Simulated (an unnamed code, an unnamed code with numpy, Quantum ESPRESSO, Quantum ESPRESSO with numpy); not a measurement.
# Quantum ESPRESSO and the unnamed code on the carriers of GaN, part 3 of 4

Aim: do two plane-wave programs agree on the gap, masses and deformation potentials of GaN?

Quantum ESPRESSO 7.5 and the unnamed code; DFT LDA, scalar-relativistic, plane waves, PseudoDojo stringent norm-conserving pseudopotentials (the session's first sound run).

So far, gap (eV): step 4 (effective masses, Quantum ESPRESSO) 0.612. Also hole density-of-states mass at 300 K (m_e): step 5 (transport from the interpolated bands, Quantum ESPRESSO) 5.95.

## (6) Deformation potentials, Quantum ESPRESSO

Levels of different cells share no zero. Differences between bands need none; single edges are taken against the potential at the nuclei and a deep semicore band.

Numbers from this step:

```
bulk modulus                            : 249.2 GPa
conduction volume potential             : -5.812 eV, from the deepest semicore band
valence volume potential                : 0.775 eV, from the deepest semicore band
C11                                     : 384.6 GPa
C12                                     : 180.3 GPa
C44                                     : 228.2 GPa
Ξu of the X valleys                     : 11.23 eV, Herring-Vogt Xi_u of that conduction valley
effective acoustic potentials           : 9.54 eV, electrons, as the scattering model takes them: the volume part, with a shear part where a uniaxial potential or b and d were obtained; below cubic symmetry the r.m.s. over the strain directions that were run, each counted once
volume deformation potential of the gap : -6.587 eV, dE_gap/dlnV
pressure coefficient of the gap         : 26.4 meV/GPa
```

Central differences at +-0.01; hydro per unit volume strain; trig: xy = yz = xz; mean over a degenerate set; potential at the nuclei: smooth potential under a Gaussian of 0.2 Å, mean over atoms; neither reference gives absolute potentials. Deformation, by row:

| strain | band | point | kx (Å⁻¹) | ky (Å⁻¹) | kz (Å⁻¹) | dE/d(strain), from the electrostatic potential at the nuclei (eV) | the same from the deepest semicore band (eV) | lowest branch less the mean (eV) | highest branch less the mean (eV) |
| --- | --- | --- | --- | --- | --- | --- | --- | --- | --- |
| hydro | conduction | X | -1.503 | 0 | 0 | -5.534 | -5.812 | - | - |
| hydro | valence | Γ-K 0.47 | 0 | 0.531 | -0.531 | 1.053 | 0.775 | - | - |
| zz | conduction | X | -1.503 | 0 | 0 | -9.28 | -9.553 | - | - |
| zz | conduction | X | 0 | 0 | -1.503 | 1.951 | 1.679 | - | - |
| zz | valence | Γ-K 0.47 | 0 | 0.531 | -0.531 | 0.376 | 0.104 | - | - |
| zz | valence | Γ-K 0.47 | 0.531 | -0.531 | 0 | 2.404 | 2.132 | - | - |
| trig | conduction | X | -1.503 | 0 | 0 | 0.031 | 0.029 | - | - |
| trig | valence | Γ-K 0.47 | 0 | 0.531 | -0.531 | -8.589 | -8.591 | - | - |
| trig | valence | Γ-K 0.47 | -0.531 | 0 | -0.531 | 8.657 | 8.655 | - | - |

One per cent more volume, by uniform scaling, moves the gap of 0.61 eV by -66 meV.

## (7) Bands over the whole zone, the unnamed code

This step: DFT LDA, scalar-relativistic, plane waves, PAW (unnamed code).

Contents of input.yaml:

```yaml
crystal:
  lattice:
    - [0.0, 2.090833171, 2.090833171]
    - [2.090833171, 0.0, 2.090833171]
    - [2.090833171, 2.090833171, 0.0]
  atoms:
    - { symbol: Ga, position: [0.0, 0.0, 0.0] }
    - { symbol: "N", position: [0.5, 0.5, 0.5] }
kpoints:
  mp_grid: { grid: [10, 10, 10] }
  band_path:
    path:
      - [[0.0, 0.0, 0.0], [0.5, 0.0, 0.5], [0.625, 0.25, 0.625]]
      - [[0.375, 0.375, 0.75], [0.0, 0.0, 0.0], [0.5, 0.5, 0.5], [0.5, 0.25, 0.75], [0.5, 0.0, 0.5]]
    npoints: 8
hamiltonian:
  xc: lda
scf:
  occupations: { method: gaussian, width: 0.01 }
  n_extra_bands: 8
output:
  eigenvalues: true
  boltztrap: { nscf_kmesh: [22, 22, 22] }
checkpoint:
  read: start.run
  write: ck
  compress: false
  write_wavefunctions: false
  write_every: 100000
```

Run with:

```bash
$ dft run input.yaml --threads 4 --pin off --max-ram 9216MiB --backend cpu --events-out ev --progress --plain --runs-dir out
```

Numbers of over 12 decimals in the logs are rounded to 6 here.

Log:

```text
scf.n_extra_bands = 8 over 9 filled bands (N_el = 18.0): the run solves 17 bands
Engine: dft, aarch64-unknown-linux-gnu
Pseudopotentials: kind: paw
Pseudopotential: Ga, paw, valence charge 13, recommended cutoff 420 eV (normal), Ga.paw
Pseudopotential: N, paw, valence charge 5, recommended cutoff 420 eV (normal), N.paw
Functional definition: SPW92
  exchange = slater_x
  correlation = pw_c
Crystal: 2 atoms, lattice volume = 18.281 Å³
[...]
--- Band table (eV; the first three rows and the last of 47) ---
  k-point 0: bands = [... 5 lower, -0.6430, 12.8393, 12.8393, 12.8393, 16.0553, 28.1426, 28.1426, 28.1426, ... 4 higher]
  k-point 1: bands = [... 5 lower, -0.6571, 11.7022, 12.8660, 12.8660, 16.9518, 25.7286, 27.3888, 27.3888, ... 4 higher]
  k-point 2: bands = [... 5 lower, -0.6408, 9.6410, 12.9437, 12.9437, 18.1741, 23.6905, 25.6091, 25.6091, ... 4 higher]
  k-point 46: bands = [... 5 lower, 2.3632, 7.2277, 8.4774, 8.6994, 18.0209, 23.1558, 24.0525, 24.4009, ... 4 higher]
[key lines of the parts left out:]
SCF converged after 6 iterations
Free energy (F): -4081.212784 eV
Fermi energy:    13.688383 eV
```

Run time: 1.4 s. Hardware: 4 threads of Arm Neoverse V1, shared host; peak memory 0.27 GiB; 4.7 s of CPU time.

This step gave:

```yaml
free_energy: -4081.2128 eV
energy_per_atom: -2040.6064 eV
gap_on_the_ground_state_mesh: 0.6255 eV
direct_gap_on_the_ground_state_mesh: 3.216 eV
```

Electronic bands along the path, in eV, zero at the Fermi level of the run; v1 is the highest filled band, c1 the lowest empty one:

| point | v3 | v2 | v1 | c1 |
| --- | --- | --- | --- | --- |
| Γ | -0.85 | -0.85 | -0.85 | 2.37 |
| halfway | -4.00 | -2.19 | -2.19 | 4.46 |
| X | -7.71 | -3.48 | -3.48 | 0.31 |
| halfway | -7.44 | -4.64 | -3.22 | 1.36 |
| U | -6.69 | -6.24 | -2.51 | 2.93 |
| jump to K | -6.69 | -6.24 | -2.51 | 2.93 |
| halfway | -5.33 | -2.86 | -0.28 | 6.20 |
| Γ | -0.85 | -0.85 | -0.85 | 2.37 |
| halfway | -5.13 | -0.69 | -0.69 | 4.83 |
| L | -8.81 | -0.46 | -0.46 | 4.52 |
| halfway | -8.02 | -3.47 | -1.96 | 5.61 |
| W | -5.86 | -5.86 | -5.09 | 4.93 |
| halfway | -7.19 | -4.47 | -4.28 | 2.43 |
| X | -7.71 | -3.48 | -3.48 | 0.31 |

The electronic bands as a text plot (rows in eV, shown from -8.3 to 6.3 only):

```
    6.0 |                       +                    +
    5.4 |                   ++   ++                 + ++
    4.8 |    +                              ++++++++    ++++
    4.2 |  ++ ++           +       ++      +                +
    3.6 |                                ++
    3.0 | +     ++        +          +  +
    2.4 |+               +            ++                     +
    1.8 |         +     +                                     +
    1.1 |              +                                       +
    0.5 |          ++++                                         +
   -0.1 |                       ***
   -0.7 |**                   **   ******************
   -1.3 | ***               **     ***  *           **
   -1.9 |  *****           *     **                   *
   -2.5 |       **       **        **    **          * *
   -3.1 |    *    *** ***       *
   -3.7 |     **     **       **           *          * *     ***
   -4.3 |                        **                    * *   **
   -4.9 |       **     **   **              *           * ***
   -5.5 |                       *                        * *
   -6.2 |         *      ***  **             **          ***
   -6.8 |                *****                          *   *
   -7.4 |          ** ***                      *       *     ***
   -8.0 |            *                                *         *
         Γ           X  U|K            Γ         L        W     X
```

On this path the gap is indirect, 0.60 eV, with the valence top between K and Γ and the conduction bottom at X. The least direct gap is 3.22 eV.

## (8) Effective masses, the unnamed code

input.yaml, the sections that differ from step 7:

```yaml
kpoints:
  mp_grid: { grid: [10, 10, 10] }
output:
  eigenvalues: true
  eigenstates:
    kpoints:
      - [0.0, -0.5, -0.5]
      - [0.0, -0.497337869, -0.497337869]
      - [0.002662131, -0.5, -0.497337869]
      - [0.002662131, -0.497337869, -0.5]
      - [0.001882411, -0.498117589, -0.496235178]
      - [-0.001882411, -0.498117589, -0.5]
      - [0.001882411, -0.496235178, -0.498117589]
      - [-0.001882411, -0.5, -0.498117589]
      [... 98 more points cut here ...]
# crystal, hamiltonian, scf, checkpoint: as in step 7
```

Log:

```text
[...]
Crystal: 2 atoms, lattice volume = 18.281 Å³
Basis set: ecut = 420 eV, 339 PW (Γ)
Bands: 17, of which v1, the nominal top of the filled ones, is band 9 counted from 1 (8 counted from 0)
Symmetry: 48 space group operations
[...]
k-points: 47 of 1000
[...]
--- Band table (eV; the first three rows and the last of 47) ---
  k-point 0: bands = [... 5 lower, -0.6430, 12.8393, 12.8393, 12.8393, 16.0553, 28.1426, 28.1426, 28.1426, ... 4 higher]
  k-point 1: bands = [... 5 lower, -0.6571, 11.7022, 12.8660, 12.8660, 16.9518, 25.7286, 27.3888, 27.3888, ... 4 higher]
  k-point 2: bands = [... 5 lower, -0.6408, 9.6410, 12.9437, 12.9437, 18.1741, 23.6905, 25.6091, 25.6091, ... 4 higher]
  k-point 46: bands = [... 5 lower, 2.3632, 7.2277, 8.4774, 8.6994, 18.0209, 23.1558, 24.0525, 24.4009, ... 4 higher]
[key lines of the parts left out:]
SCF converged after 6 iterations
Free energy (F): -4081.212784 eV
Fermi energy:    13.688383 eV
```

Run time: 0.75 s. Hardware: 4 threads; peak memory 0.27 GiB.

Numbers from this step:

```yaml
gap: 0.5884 eV
least_direct_gap_at_the_extrema: 3.793 eV
```

Principal masses from central differences at 0.008 and 0.03 1/Å; none where several bands meet, where no mass tensor could be fitted or where the gap at the point is too small for a parabola. Band extrema:

| band | point | k1 | k2 | k3 | valleys in the zone | degeneracy | E - E_VBM (eV) | direct gap there (eV) | m1 (m_e) | m2 (m_e) | m3 (m_e) | DOS mass of one valley (m_e) | conductivity mass (m_e) | non-parabolicity (1/eV) |
| --- | --- | --- | --- | --- | --- | --- | --- | --- | --- | --- | --- | --- | --- | --- |
| conduction | X | 0 | -0.5 | -0.5 | 3 | 1 | 0.5884 | 3.793 | 0.182 | 0.182 | 0.48 | 0.251 | 0.229 | - |
| valence | Γ-K 0.47 | 0 | 0.177 | -0.177 | 12 | 1 | 0 | 6.259 | 0.28 | 1.05 | 4.5 | 1.1 | 0.631 | - |

Cartesian directions of the cell. Directional masses, by row:

| band | point | branch from the edge | offset from the edge (eV) | m along 100 (m_e) | m along 010 (m_e) | m along 001 (m_e) | m along 110 (m_e) | m along 101 (m_e) | m along 011 (m_e) | m along 111 (m_e) |
| --- | --- | --- | --- | --- | --- | --- | --- | --- | --- | --- |
| conduction | X | 1 | 0 | 0.48 | 0.182 | 0.182 | 0.264 | 0.264 | 0.182 | 0.229 |
| valence | Γ-K 0.47 | 1 | 0 | 4.5 | 0.441 | 0.441 | 0.804 | 0.804 | 0.28 | 0.407 |

The refined gap is 0.588 eV, 37 meV under the value on the ground-state mesh, which misses an extremum.

## (9) Transport from the interpolated bands, the unnamed code

This step: DFT LDA, scalar-relativistic, plane waves, PAW (unnamed code with numpy post-processing).

This step gave:

```
hole density-of-states mass at 300 K     : 5.98 m_e, all valleys
electron density-of-states mass at 300 K : 0.559 m_e, all valleys; rough where light
gap used                                 : 0.5884 eV
```

Mean of the diagonal. Seebeck coefficient against n-type doping:

| n-type doping (cm^-3) | 300 K (μV/K) | 600 K (μV/K) | 900 K (μV/K) |
| --- | --- | --- | --- |
| 1.0e17 | -612 | -190 | -81.7 |
| 1.0e18 | -415 | -370 | -103 |
| 3.0e18 | -321 | -383 | -144 |
| 1.0e19 | -222 | -301 | -226 |
| 3.0e19 | - | -213 | -240 |
| 1.0e20 | -69.2 | -126 | -167 |
| 3.0e20 | -35.5 | -69 | -99.7 |
| 1.0e21 | -16.8 | -34.2 | -50.8 |

Mean of the diagonal. Table of Seebeck coefficient by p-type doping:

| p-type doping (cm^-3) | 300 K (μV/K) | 600 K (μV/K) | 900 K (μV/K) |
| --- | --- | --- | --- |
| 1.0e17 | 921 | -109 | -76.8 |
| 1.0e18 | 723 | 294 | -54 |
| 3.0e18 | 628 | 602 | 0.5 |
| 1.0e19 | 525 | 610 | 194 |
| 3.0e19 | 431 | 528 | 441 |
| 1.0e20 | 330 | 426 | 457 |
| 3.0e20 | 242 | 333 | 376 |
| 1.0e21 | 157 | 234 | 276 |

The hot, lightly doped rows show conduction by both carriers. Its onset is set by the gap, which a semilocal level does not get right.

Settings: bands on 22×22×22 points, 2036 star functions (5 a point), sums on 120×120×120; no shift of the gap.

The thermal density-of-states mass of electrons, 0.56 mₑ, agrees with 0.52 mₑ from the curvature and the valley count.

## (10) Deformation potentials, the unnamed code

This step gave:

```
bulk modulus                            : 248.7 GPa
conduction volume potential             : -5.743 eV, from the electrostatic potential at the nuclei
valence volume potential                : 0.759 eV, from the electrostatic potential at the nuclei
C11                                     : 384.2 GPa
C12                                     : 180.8 GPa
C44                                     : 227.9 GPa
Ξu of the X valleys                     : 11.21 eV, Herring-Vogt Xi_u of that conduction valley
effective acoustic potentials           : 9.49 eV, electrons, as the scattering model takes them: the volume part, with a shear part where a uniaxial potential or b and d were obtained; below cubic symmetry the r.m.s. over the strain directions that were run, each counted once
volume deformation potential of the gap : -6.502 eV, dE_gap/dlnV
pressure coefficient of the gap         : 26.1 meV/GPa
```

Central differences at +-0.005; hydro per unit volume strain; trig: xy = yz = xz; mean over a degenerate set; potential at the nuclei: smooth potential under a Gaussian of 0.2 Å, mean over atoms; neither reference gives absolute potentials. Deformation, by row:

| strain | band | point | kx (Å⁻¹) | ky (Å⁻¹) | kz (Å⁻¹) | dE/d(strain), from the electrostatic potential at the nuclei (eV) | the same from the deepest semicore band (eV) | lowest branch less the mean (eV) | highest branch less the mean (eV) |
| --- | --- | --- | --- | --- | --- | --- | --- | --- | --- |
| hydro | conduction | X | -1.503 | 0 | 0 | -5.743 | - | - | - |
| hydro | valence | Γ-K 0.47 | 0 | 0.532 | -0.532 | 0.759 | - | - | - |
| zz | conduction | X | -1.503 | 0 | 0 | -9.477 | - | - | - |
| zz | conduction | X | 0 | 0 | -1.503 | 1.736 | - | - | - |
| zz | valence | Γ-K 0.47 | 0 | 0.532 | -0.532 | 0.083 | - | - | - |
| zz | valence | Γ-K 0.47 | 0.532 | -0.532 | 0 | 2.155 | - | - | - |
| trig | conduction | X | -1.503 | 0 | 0 | 0.011 | - | - | - |
| trig | valence | Γ-K 0.47 | 0 | 0.532 | -0.532 | -8.59 | - | - | - |
| trig | valence | Γ-K 0.47 | -0.532 | 0 | -0.532 | 8.607 | - | - | - |

One per cent more volume, by uniform scaling, moves the gap of 0.59 eV by -65 meV.

(Continued in part 4 of 4.)

[Launcher and loader lines and one remark on files are left out of these logs.]

[Logs are printed without paths, hosts, clocks, repeated set-up lines and the standing remarks that a program may print on its own settings, such as how far it seeks lower states.]

[Hosts, paths, dates, database ids (printed as entryN), source tags and the programs' standing remarks are cut or masked in the printed files.]
